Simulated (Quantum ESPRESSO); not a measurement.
# How volume moves the moments of KNiF3

Wanted: the trend of the moments of KNiF3 with volume.

Program: Quantum ESPRESSO 7.5. Level of theory: PBE with U = 6 eV on Ni d (ortho-atomic projectors); plane waves with GBRV 1.5 PBE potentials, no spin-orbit coupling. Results are calculated unless marked as measured.

The database entry behind the starting cell differs from later determinations by our own check (about 0.35 % short), so it need not match the best structure at ambient conditions.

## (1) The starting structure

Symmetry: Pm-3m, No. 221, cubic system. The conventional cell has a = 4.000 Å, b = 4.000 Å, c = 4.000 Å, α = 90.00°, β = 90.00°, γ = 90.00°. Nearest to K lie 12 F at 2.83 Å. Nearest to Ni lie 6 F at 2.00 Å. Nearest to F lie 2 Ni at 2.00 Å and 4 K at 2.83 Å. Farther neighbours and most contacts between anions are not listed.

The cell comes from the Crystallography Open Database.

## (2) Volume 0.92, ferro +

All lengths scale alike; the factor is that of the volume. Atoms keep their fractional places. Seeded atoms are those given a starting moment.

pw.in reads:

```
&CONTROL
  calculation = 'scf'
  prefix = 'pwscf'
  outdir = './tmp'
  pseudo_dir = './pseudo'
  disk_io = 'nowf'
  tprnfor = .true.
  tstress = .true.
/
&SYSTEM
  ibrav = 0
  nat = 5
  ntyp = 3
  ecutwfc = 40
  ecutrho = 280
  nbnd = 34
  occupations = 'smearing'
  smearing = 'fd'
  degauss = 0.00367493
  nspin = 2
  starting_magnetization(1) = 0
  starting_magnetization(2) = 0.1111
  starting_magnetization(3) = 0
/
&ELECTRONS
  conv_thr = 1d-08
  electron_maxstep = 150
  mixing_beta = 0.3
/
ATOMIC_SPECIES
K      39.0983 k_pbe_v1.4.uspp.F.UPF
Ni     58.6934 ni_pbe_v1.4.uspp.F.UPF
F      18.9984 f_pbe_v1.4.uspp.F.UPF
CELL_PARAMETERS bohr
   7.3517060537    0.0000000000    0.0000000000
   0.0000000000    7.3517060537    0.0000000000
   0.0000000000    0.0000000000    7.3517060537
ATOMIC_POSITIONS crystal
K       0.0000000000    0.0000000000    0.0000000000
Ni      0.5000000000    0.5000000000    0.5000000000
F       0.5000000000    0.5000000000    0.0000000000
F       0.0000000000    0.5000000000    0.5000000000
F       0.5000000000    0.0000000000    0.5000000000
K_POINTS automatic
6 6 6 0 0 0
HUBBARD {ortho-atomic}
U Ni-3d 6.0000
```

Launch:

```console
OMP_NUM_THREADS=1 mpirun -n 2 pw.x -nk 2 -in pw.in > pw.out
```

What it wrote:

```text
Program PWSCF v.7.5 starts

     Message from routine setup:
     using ibrav=0 with symmetry is DISCOURAGED, use correct ibrav instead

     K-points division:     npool     =       2
     Subspace diagonalization in iterative solution of the eigenvalue problem:

     bravais-lattice index     =            0
     lattice parameter (alat)  =       7.3517  a.u.
     unit-cell volume          =     397.3419 (a.u.)^3
     number of atoms/cell      =            5
     number of atomic types    =            3
     number of electrons       =        48.00
     number of Kohn-Sham states=           34
     kinetic-energy cutoff     =      40.0000  Ry
     charge density cutoff     =     280.0000  Ry
     scf convergence threshold =      1.0E-08
     mixing beta               =       0.3000
     number of iterations used =            8  plain     mixing
     Exchange-correlation=  SLA  PW   PBX  PBC
                           (   1   4   3   4   0   0   0)
     Hubbard projectors: ortho-atomic
     Hubbard parameters of DFT+U (Dudarev formulation) in eV:
     U(Ni-3d) =  6.0000

     Internal variables: lda_plus_u =T, lda_plus_u_kind = 0

     Internal variables: orbital_resolved =F, hub_pot_fix =F, apply_U = F

     celldm(1)=   7.351706  celldm(2)=   0.000000  celldm(3)=   0.000000
     celldm(4)=   0.000000  celldm(5)=   0.000000  celldm(6)=   0.000000

     crystal axes: (cart. coord. in units of alat)
               a(1) = (   1.000000   0.000000   0.000000 )
               a(2) = (   0.000000   1.000000   0.000000 )
               a(3) = (   0.000000   0.000000   1.000000 )

     reciprocal axes: (cart. coord. in units 2 pi/alat)
               b(1) = (  1.000000  0.000000  0.000000 )
               b(2) = (  0.000000  1.000000  0.000000 )
               b(3) = (  0.000000  0.000000  1.000000 )

     PseudoPot. # 1 for K  read from file:
     k_pbe_v1.4.uspp.F.UPF
     Pseudo is Ultrasoft + core correction, Zval =  9.0

     PseudoPot. # 2 for Ni read from file:
     ni_pbe_v1.4.uspp.F.UPF
     Pseudo is Ultrasoft + core correction, Zval = 18.0

     PseudoPot. # 3 for F  read from file:
     f_pbe_v1.4.uspp.F.UPF
     Pseudo is Ultrasoft, Zval =  7.0

     atomic species   valence    mass     pseudopotential
     K                 9.00    39.09830     K ( 1.00)
     Ni               18.00    58.69340     Ni( 1.00)
     F                 7.00    18.99840     F ( 1.00)

     Starting magnetic structure
     atomic species   magnetization
     K               0.000
     Ni              0.111
     F               0.000

     48 Sym. Ops., with inversion, found

   Cartesian axes

     site n.     atom                  positions (alat units)
         1        K      tau(   1) = (   0.0000000   0.0000000   0.0000000  )
         2        Ni     tau(   2) = (   0.5000000   0.5000000   0.5000000  )
         3        F      tau(   3) = (   0.5000000   0.5000000   0.0000000  )
         4        F      tau(   4) = (   0.0000000   0.5000000   0.5000000  )
         5        F      tau(   5) = (   0.5000000   0.0000000   0.5000000  )

     number of k points=    20  Fermi-Dirac smearing, width (Ry)=  0.0037
                       cart. coord. in units 2pi/alat
        k(    1) = (   0.0000000   0.0000000   0.0000000), wk =   0.0046296
        k(    2) = (   0.0000000   0.0000000   0.1666667), wk =   0.0277778
        k(    3) = (   0.0000000   0.0000000   0.3333333), wk =   0.0277778
        k(    4) = (   0.0000000   0.0000000  -0.5000000), wk =   0.0138889
        k(    5) = (   0.0000000   0.1666667   0.1666667), wk =   0.0555556
        [... 15 further k-points ...]

     Dense  grid:    31439 G-vectors     FFT dimensions: (  40,  40,  40)

     Smooth grid:    13613 G-vectors     FFT dimensions: (  30,  30,  30)

     Check: negative core charge=   -0.000007
     Generating pointlists ...
     new r_m :   0.2917 (alat units)  2.1444 (a.u.) for type    1
     new r_m :   0.2063 (alat units)  1.5163 (a.u.) for type    2
     new r_m :   0.2063 (alat units)  1.5163 (a.u.) for type    3

     Initial potential from superposition of free atoms

     starting charge      45.4966, renormalised to      48.0000

     STARTING HUBBARD OCCUPATIONS:

     =================== HUBBARD OCCUPATIONS ===================
     ------------------------ ATOM    2 ------------------------
     Tr[ns(  2)] (up, down, total) =   5.00000  3.00000  8.00000
     Atomic magnetic moment for atom   2 =   2.00000
     [... lines left out ...]
     Number of occupied Hubbard levels =    8.0000

     Atomic wfc used for Hubbard projectors are orthogonalized

     Starting wfcs are   33 randomized atomic wfcs +    1 random wfcs

     Self-consistent Calculation

     iteration #  1     ecut=    40.00 Ry     beta= 0.30
     Davidson diagonalization with overlap
     ethr =  1.00E-02,  avg # of iterations =  6.5

     =================== HUBBARD OCCUPATIONS ===================
     ------------------------ ATOM    2 ------------------------
     Tr[ns(  2)] (up, down, total) =   4.59392  1.31985  5.91377
     Atomic magnetic moment for atom   2 =   3.27407
     [... lines left out ...]
     Number of occupied Hubbard levels =    5.9138

     total energy              =    -542.91516832 Ry
     estimated scf accuracy    <      10.36166034 Ry

     total magnetization       =     3.33 Bohr mag/cell
     absolute magnetization    =     3.56 Bohr mag/cell

     iteration #  2     ecut=    40.00 Ry     beta= 0.30
     Davidson diagonalization with overlap
     ethr =  1.00E-02,  avg # of iterations =  3.1

     total energy              =    -545.50652613 Ry
     estimated scf accuracy    <       4.62439144 Ry

     total magnetization       =     1.28 Bohr mag/cell
     absolute magnetization    =     1.28 Bohr mag/cell

     [... further iterations left out ...]

     iteration # 12     ecut=    40.00 Ry     beta= 0.30
     Davidson diagonalization with overlap
     ethr =  2.13E-10,  avg # of iterations =  2.0

     total energy              =    -546.35042671 Ry
     estimated scf accuracy    <       0.00000003 Ry

     total magnetization       =     2.00 Bohr mag/cell
     absolute magnetization    =     2.03 Bohr mag/cell

     iteration # 13     ecut=    40.00 Ry     beta= 0.30
     Davidson diagonalization with overlap
     ethr =  5.88E-11,  avg # of iterations =  2.5

     Magnetic moment per site  (integrated on atomic sphere of radius R)
     atom   1 (R=0.292)  charge=  7.5656  magn= -0.0007
     atom   2 (R=0.206)  charge= 15.2857  magn=  1.7584
     atom   3 (R=0.206)  charge=  6.4551  magn=  0.0547
     atom   4 (R=0.206)  charge=  6.4551  magn=  0.0547
     atom   5 (R=0.206)  charge=  6.4551  magn=  0.0547

     End of self-consistent calculation

     =================== HUBBARD OCCUPATIONS ===================
     ------------------------ ATOM    2 ------------------------
     Tr[ns(  2)] (up, down, total) =   4.98730  3.17926  8.16656
     Atomic magnetic moment for atom   2 =   1.80804
     [... lines left out ...]
     Number of occupied Hubbard levels =    8.1666

     [... lines left out ...]
     the Fermi energy is     8.9771 ev

!    total energy              =    -546.35042881 Ry
     estimated scf accuracy    <          7.5E-10 Ry
     smearing contrib. (-TS)   =      -0.00000000 Ry
     internal energy E=F+TS    =    -546.35042881 Ry

     The total energy is F=E-TS. E is the sum of the following terms:
     one-electron contribution =    -373.85151671 Ry
     hartree contribution      =     212.06644746 Ry
     xc contribution           =     -73.11866831 Ry
     ewald contribution        =    -311.49160997 Ry
     Hubbard energy            =       0.04491873 Ry

     total magnetization       =     2.00 Bohr mag/cell
     absolute magnetization    =     2.03 Bohr mag/cell

     convergence has been achieved in  13 iterations

     Forces acting on atoms (cartesian axes, Ry/au):

     atom    1 type  1   force =     0.00000000    0.00000000    0.00000000
     atom    2 type  2   force =     0.00000000    0.00000000    0.00000000
     atom    3 type  3   force =     0.00000000    0.00000000    0.00000000
     atom    4 type  3   force =     0.00000000    0.00000000    0.00000000
     atom    5 type  3   force =     0.00000000    0.00000000    0.00000000

     Total force =     0.000000     Total SCF correction =     0.000000

     Computing stress (Cartesian axis) and pressure

          total   stress  (Ry/bohr**3)                   (kbar)     P=      142.14
   0.00096622   0.00000000   0.00000000          142.14        0.00        0.00
   0.00000000   0.00096622   0.00000000            0.00      142.14        0.00
   0.00000000   0.00000000   0.00096622            0.00        0.00      142.14

=------------------------------------------------------------------------------=
   JOB DONE.
=------------------------------------------------------------------------------=
```

The job ended after 32 s (2 MPI ranks of Intel Xeon Platinum 8259CL at 2.50GHz (Skylake/Cascade Lake), shared host; peak memory 0.32 GiB).

Spin moment in the atom's sphere by atom:

```csv
atom,spin moment in the atom's sphere (μB)
K1,0.00
Ni2,1.76
F3,0.05
F4,0.05
F5,0.05
```

Read from the output:

```yaml
smearing_term_ts: 5.09e-16 eV
pressure: 14.21 GPa
magnetization: 2 μB
absolute_magnetization: 2.027 μB
final_state: ferromagnetic
```

## (3) Volume 0.92, antiferro q=(0,1/2,1/2) +-

The wavevector q is in fractions of the reciprocal vectors of the crystal's primitive cell, as the cells of these inputs are built from it; moments change sign between cells as cos(2π q·R).

pw.in reads:

```
&CONTROL
  calculation = 'scf'
  prefix = 'pwscf'
  outdir = './tmp'
  pseudo_dir = './pseudo'
  disk_io = 'nowf'
  tprnfor = .true.
  tstress = .true.
/
&SYSTEM
  ibrav = 0
  nat = 10
  ntyp = 4
  ecutwfc = 40
  ecutrho = 280
  nbnd = 62
  occupations = 'smearing'
  smearing = 'fd'
  degauss = 0.00367493
  nspin = 2
  starting_magnetization(1) = 0
  starting_magnetization(2) = 0.1111
  starting_magnetization(3) = -0.1111
  starting_magnetization(4) = 0
/
&ELECTRONS
  conv_thr = 2d-08
  electron_maxstep = 150
  mixing_beta = 0.3
/
ATOMIC_SPECIES
K      39.0983 k_pbe_v1.4.uspp.F.UPF
Ni1    58.6934 ni_pbe_v1.4.uspp.F.UPF
Ni2    58.6934 ni_pbe_v1.4.uspp.F.UPF
F      18.9984 f_pbe_v1.4.uspp.F.UPF
CELL_PARAMETERS bohr
   7.3517060537    0.0000000000    0.0000000000
   0.0000000000   14.7034121074    0.0000000000
   0.0000000000    7.3517060537    7.3517060537
ATOMIC_POSITIONS crystal
K       0.0000000000    0.0000000000    0.0000000000
K       0.0000000000    0.5000000000    0.0000000000
Ni1     0.5000000000    0.0000000000    0.5000000000
Ni2     0.5000000000    0.5000000000    0.5000000000
F       0.5000000000    0.2500000000    0.0000000000
F       0.5000000000    0.7500000000    0.0000000000
F       0.0000000000    0.0000000000    0.5000000000
F       0.0000000000    0.5000000000    0.5000000000
F       0.5000000000    0.7500000000    0.5000000000
F       0.5000000000    0.2500000000    0.5000000000
K_POINTS automatic
6 3 6 0 0 0
HUBBARD {ortho-atomic}
U Ni1-3d 6.0000
U Ni2-3d 6.0000
```

What it wrote:

```text
     [... lines left out ...]
Program PWSCF v.7.5 starts
     [... lines left out ...]
     number of atoms/cell      =           10
     [... lines left out ...]
     number of electrons       =        96.00
     number of Kohn-Sham states=           62
     kinetic-energy cutoff     =      40.0000  Ry
     charge density cutoff     =     280.0000  Ry
     scf convergence threshold =      2.0E-08
     [... lines left out ...]
     16 Sym. Ops., with inversion, found ( 8 have fractional translation)
     [... lines left out ...]
     number of k points=    24  Fermi-Dirac smearing, width (Ry)=  0.0037
     [... lines left out ...]
     iteration # 13     ecut=    40.00 Ry     beta= 0.30
     [... lines left out ...]
     Magnetic moment per site  (integrated on atomic sphere of radius R)
     atom   1 (R=0.292)  charge=  7.5656  magn= -0.0000
     atom   2 (R=0.292)  charge=  7.5656  magn= -0.0000
     atom   3 (R=0.206)  charge= 15.2922  magn=  1.7301
     atom   4 (R=0.206)  charge= 15.2922  magn= -1.7301
     atom   5 (R=0.206)  charge=  6.4524  magn=  0.0000
     atom   6 (R=0.206)  charge=  6.4524  magn=  0.0000
     atom   7 (R=0.206)  charge=  6.4542  magn=  0.0500
     atom   8 (R=0.206)  charge=  6.4542  magn= -0.0500
     atom   9 (R=0.206)  charge=  6.4524  magn=  0.0000
     atom  10 (R=0.206)  charge=  6.4524  magn=  0.0000
     [... lines left out ...]
     Tr[ns(  3)] (up, down, total) =   4.98308  3.19932  8.18239
     [... lines left out ...]
     Tr[ns(  4)] (up, down, total) =   3.19931  4.98308  8.18239
     [... lines left out ...]
     the Fermi energy is     9.0847 ev
!    total energy              =   -1092.70987539 Ry
     estimated scf accuracy    <       0.00000001 Ry
     smearing contrib. (-TS)   =      -0.00000000 Ry
     [... lines left out ...]
     total magnetization       =     0.00 Bohr mag/cell
     absolute magnetization    =     3.89 Bohr mag/cell
     convergence has been achieved in  13 iterations
     [... lines left out ...]
     Total force =     0.000001     Total SCF correction =     0.000001
     [... lines left out ...]
          total   stress  (Ry/bohr**3)                   (kbar)     P=      137.10
     [... lines left out ...]
```

The job ended after 3.3 min (2 MPI ranks; peak memory 0.64 GiB).

Spin moment in the atom's sphere by atom:

```csv
atom,spin moment in the atom's sphere (μB)
K1,0.00
K2,0.00
Ni3,1.73
Ni4,-1.73
F5,0.00
F6,0.00
F7,0.05
F8,-0.05
F9,0.00
F10,0.00
```

Numbers from this step:

```yaml
smearing_term_ts: 5.09e-16 eV
pressure: 13.71 GPa
magnetization: 0 μB
absolute_magnetization: 3.885 μB
final_state: antiferromagnetic
```

## (4) Volume 0.92, no spin polarisation

pw.in reads:

```
&CONTROL
  calculation = 'scf'
  prefix = 'pwscf'
  outdir = './tmp'
  pseudo_dir = './pseudo'
  disk_io = 'nowf'
  tprnfor = .true.
  tstress = .true.
/
&SYSTEM
  ibrav = 0
  nat = 5
  ntyp = 3
  ecutwfc = 40
  ecutrho = 280
  nbnd = 33
  occupations = 'smearing'
  smearing = 'fd'
  degauss = 0.00367493
/
&ELECTRONS
  conv_thr = 1d-08
  electron_maxstep = 150
  mixing_beta = 0.3
/
ATOMIC_SPECIES
K      39.0983 k_pbe_v1.4.uspp.F.UPF
Ni     58.6934 ni_pbe_v1.4.uspp.F.UPF
F      18.9984 f_pbe_v1.4.uspp.F.UPF
CELL_PARAMETERS bohr
   7.3517060537    0.0000000000    0.0000000000
   0.0000000000    7.3517060537    0.0000000000
   0.0000000000    0.0000000000    7.3517060537
ATOMIC_POSITIONS crystal
K       0.0000000000    0.0000000000    0.0000000000
Ni      0.5000000000    0.5000000000    0.5000000000
F       0.5000000000    0.5000000000    0.0000000000
F       0.0000000000    0.5000000000    0.5000000000
F       0.5000000000    0.0000000000    0.5000000000
K_POINTS automatic
6 6 6 0 0 0
HUBBARD {ortho-atomic}
U Ni-3d 6.0000
```

What it wrote:

```text
     [... lines left out ...]
Program PWSCF v.7.5 starts
     [... lines left out ...]
     number of atoms/cell      =            5
     [... lines left out ...]
     number of electrons       =        48.00
     number of Kohn-Sham states=           33
     kinetic-energy cutoff     =      40.0000  Ry
     charge density cutoff     =     280.0000  Ry
     scf convergence threshold =      1.0E-08
     [... lines left out ...]
     48 Sym. Ops., with inversion, found
     [... lines left out ...]
     number of k points=    20  Fermi-Dirac smearing, width (Ry)=  0.0037
     [... lines left out ...]
     iteration # 12     ecut=    40.00 Ry     beta= 0.30
     [... lines left out ...]
     Tr[ns(  2)] =   8.44610
     [... lines left out ...]
     the Fermi energy is     8.2652 ev
!    total energy              =    -546.17550173 Ry
     estimated scf accuracy    <          6.3E-10 Ry
     smearing contrib. (-TS)   =      -0.00094743 Ry
     [... lines left out ...]
     convergence has been achieved in  12 iterations
     [... lines left out ...]
     Total force =     0.000000     Total SCF correction =     0.000000
     [... lines left out ...]
          total   stress  (Ry/bohr**3)                   (kbar)     P=       88.10
     [... lines left out ...]
```

Run time: 18 s. Hardware: 2 MPI ranks; peak memory 0.2 GiB.

This step gave:

```
smearing term TS : 0.01289 eV
pressure         : 8.810 GPa
final state      : non-magnetic (no spin polarisation)
```

## (5) Volume 1.08, ferro +

Edit pw.in of step 4 so:

```diff
@@ -15,3 +15,3 @@
   ecutrho = 280
-  nbnd = 33
+  nbnd = 34
   occupations = 'smearing'
@@ -19,2 +19,6 @@
   degauss = 0.00367493
+  nspin = 2
+  starting_magnetization(1) = 0
+  starting_magnetization(2) = 0.1111
+  starting_magnetization(3) = 0
 /
@@ -30,5 +34,5 @@
 CELL_PARAMETERS bohr
-   7.3517060537    0.0000000000    0.0000000000
-   0.0000000000    7.3517060537    0.0000000000
-   0.0000000000    0.0000000000    7.3517060537
+   7.7553269254    0.0000000000    0.0000000000
+   0.0000000000    7.7553269254    0.0000000000
+   0.0000000000    0.0000000000    7.7553269254
 ATOMIC_POSITIONS crystal
```

What it wrote:

```text
     [... lines left out ...]
Program PWSCF v.7.5 starts
     [... lines left out ...]
     number of atoms/cell      =            5
     [... lines left out ...]
     number of electrons       =        48.00
     number of Kohn-Sham states=           34
     kinetic-energy cutoff     =      40.0000  Ry
     charge density cutoff     =     280.0000  Ry
     scf convergence threshold =      1.0E-08
     [... lines left out ...]
     48 Sym. Ops., with inversion, found
     [... lines left out ...]
     number of k points=    20  Fermi-Dirac smearing, width (Ry)=  0.0037
     [... lines left out ...]
     iteration # 13     ecut=    40.00 Ry     beta= 0.30
     [... lines left out ...]
     Magnetic moment per site  (integrated on atomic sphere of radius R)
     atom   1 (R=0.292)  charge=  7.6753  magn= -0.0004
     atom   2 (R=0.206)  charge= 15.4581  magn=  1.7917
     atom   3 (R=0.206)  charge=  6.6059  magn=  0.0459
     atom   4 (R=0.206)  charge=  6.6059  magn=  0.0459
     atom   5 (R=0.206)  charge=  6.6059  magn=  0.0459
     [... lines left out ...]
     Tr[ns(  2)] (up, down, total) =   4.99028  3.15088  8.14116
     [... lines left out ...]
     the Fermi energy is     5.6374 ev
!    total energy              =    -546.38325578 Ry
     estimated scf accuracy    <          5.5E-10 Ry
     smearing contrib. (-TS)   =      -0.00000000 Ry
     [... lines left out ...]
     total magnetization       =     2.00 Bohr mag/cell
     absolute magnetization    =     2.02 Bohr mag/cell
     convergence has been achieved in  13 iterations
     [... lines left out ...]
     Total force =     0.000000     Total SCF correction =     0.000000
     [... lines left out ...]
          total   stress  (Ry/bohr**3)                   (kbar)     P=      -21.94
     [... lines left out ...]
```

Wall time 33 s (2 MPI ranks); peak memory 0.35 GiB; 65 s of CPU time.

This step gave:

- smearing term TS: 1.05e-15 eV
- pressure: -2.194 GPa
- magnetization: 2 μB
- absolute magnetization: 2.024 μB
- final state: ferromagnetic
- largest moment: 1.792 μB

[end of part 1 of 2]

[Logs and program files are shortened in this print: banners, set-up blocks, solver, clock and traceback lines can be left out without a mark of their own.]

[Logs are printed without paths, hosts, clocks, repeated set-up lines and the standing remarks that a program may print on its own settings, such as how far it seeks lower states.]

[Hosts, paths, dates, database ids (printed as entryN), source tags and the programs' standing remarks are cut or masked in the printed files.]

[Where a cell is said to come from a database of computed structures, the database is the Materials Project.]
